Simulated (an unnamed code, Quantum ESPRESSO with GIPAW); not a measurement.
# From a field gradient to a quadrupolar line: 43Ca in LiCaAlF6 (Colquiriite)

A plane-wave PAW calculation (PBEsol, the unnamed code) gives this electric field gradient, in 10²¹ V/m² and Cartesian axes, at one Ca site of LiCaAlF6 (Colquiriite) (atom 1; CaF6; site symmetry -3):

```
      0.5465        0.0000        0.0000
      0.0000        0.5465        0.0000
      0.0000        0.0000       -1.0930
```

43Ca has spin 7/2, Q = -0.0408 barn and |γ|/2π = 2.8689 MHz/T. The cell is the P-31c form of a database entry, atoms relaxed, static and at 0 K. The PAW files were made for PBE.

**Task.** Find C_Q, η_Q and ν_Q, and the shift and width of the central transition under fast MAS at 18.8 T and 20 T.

1. The tensor is symmetric and traceless. Its eigenvalues, ordered by size, are V_xx = 0.5465, V_yy = 0.5465 and V_zz = -1.0930.

2. η_Q = (V_xx − V_yy)/V_zz = 0.000.

3. C_Q = eQV_zz/h. One unit of 10²¹ V/m² with one barn gives 24.18 MHz, so C_Q = 24.18 × −0.0408 × −1.0930 = 1.078 MHz. A spectrum shows its size, not its sign.

4. ν_Q = 3C_Q/[2I(2I−1)] = 0.077 MHz in size, and P_Q = |C_Q|√(1 + η²/3) = 1.078 MHz.

5. The resonances lie at ν0 = 53.94 and 57.38 MHz, so ν_Q/ν0 is 0.001 at most and second order holds. The centre of gravity moves by δ_Q = −(3/40)(P_Q/ν0)² F × 10⁶ ppm, with F = [I(I+1) − 3/4]/[I²(2I−1)²] = 0.03401: -1.02 ppm at 18.8 T and -0.901 ppm at 20 T.

6. Summing the second-order term over orientations gives a full width of 2.18 ppm (0.12 kHz) and 1.93 ppm (0.11 kHz). In ppm both fall as 1/B²: (18.8/20)² = 0.884. The spinning rate must pass the static width for this shape to show cleanly.

Run time: 4.2 s on 4 threads of Arm Neoverse V1, shared host (unnamed code, SCF and fields at the nuclei, PBEsol, LiCaAlF6, 18 atoms, k-mesh 4×4×2, cutoff 420 eV).

[Banner, clock, file and message-heading lines were taken out of the pw.x and gipaw.x logs.]

[Logs are printed without paths, hosts, clocks, repeated set-up lines and the standing remarks that a program may print on its own settings, such as how far it seeks lower states.]

[Hosts, paths, dates, database ids (printed as entryN), source tags and the programs' standing remarks are cut or masked in the printed files.]

[This study's Quantum ESPRESSO runs used a patched development version (8.0dev).]
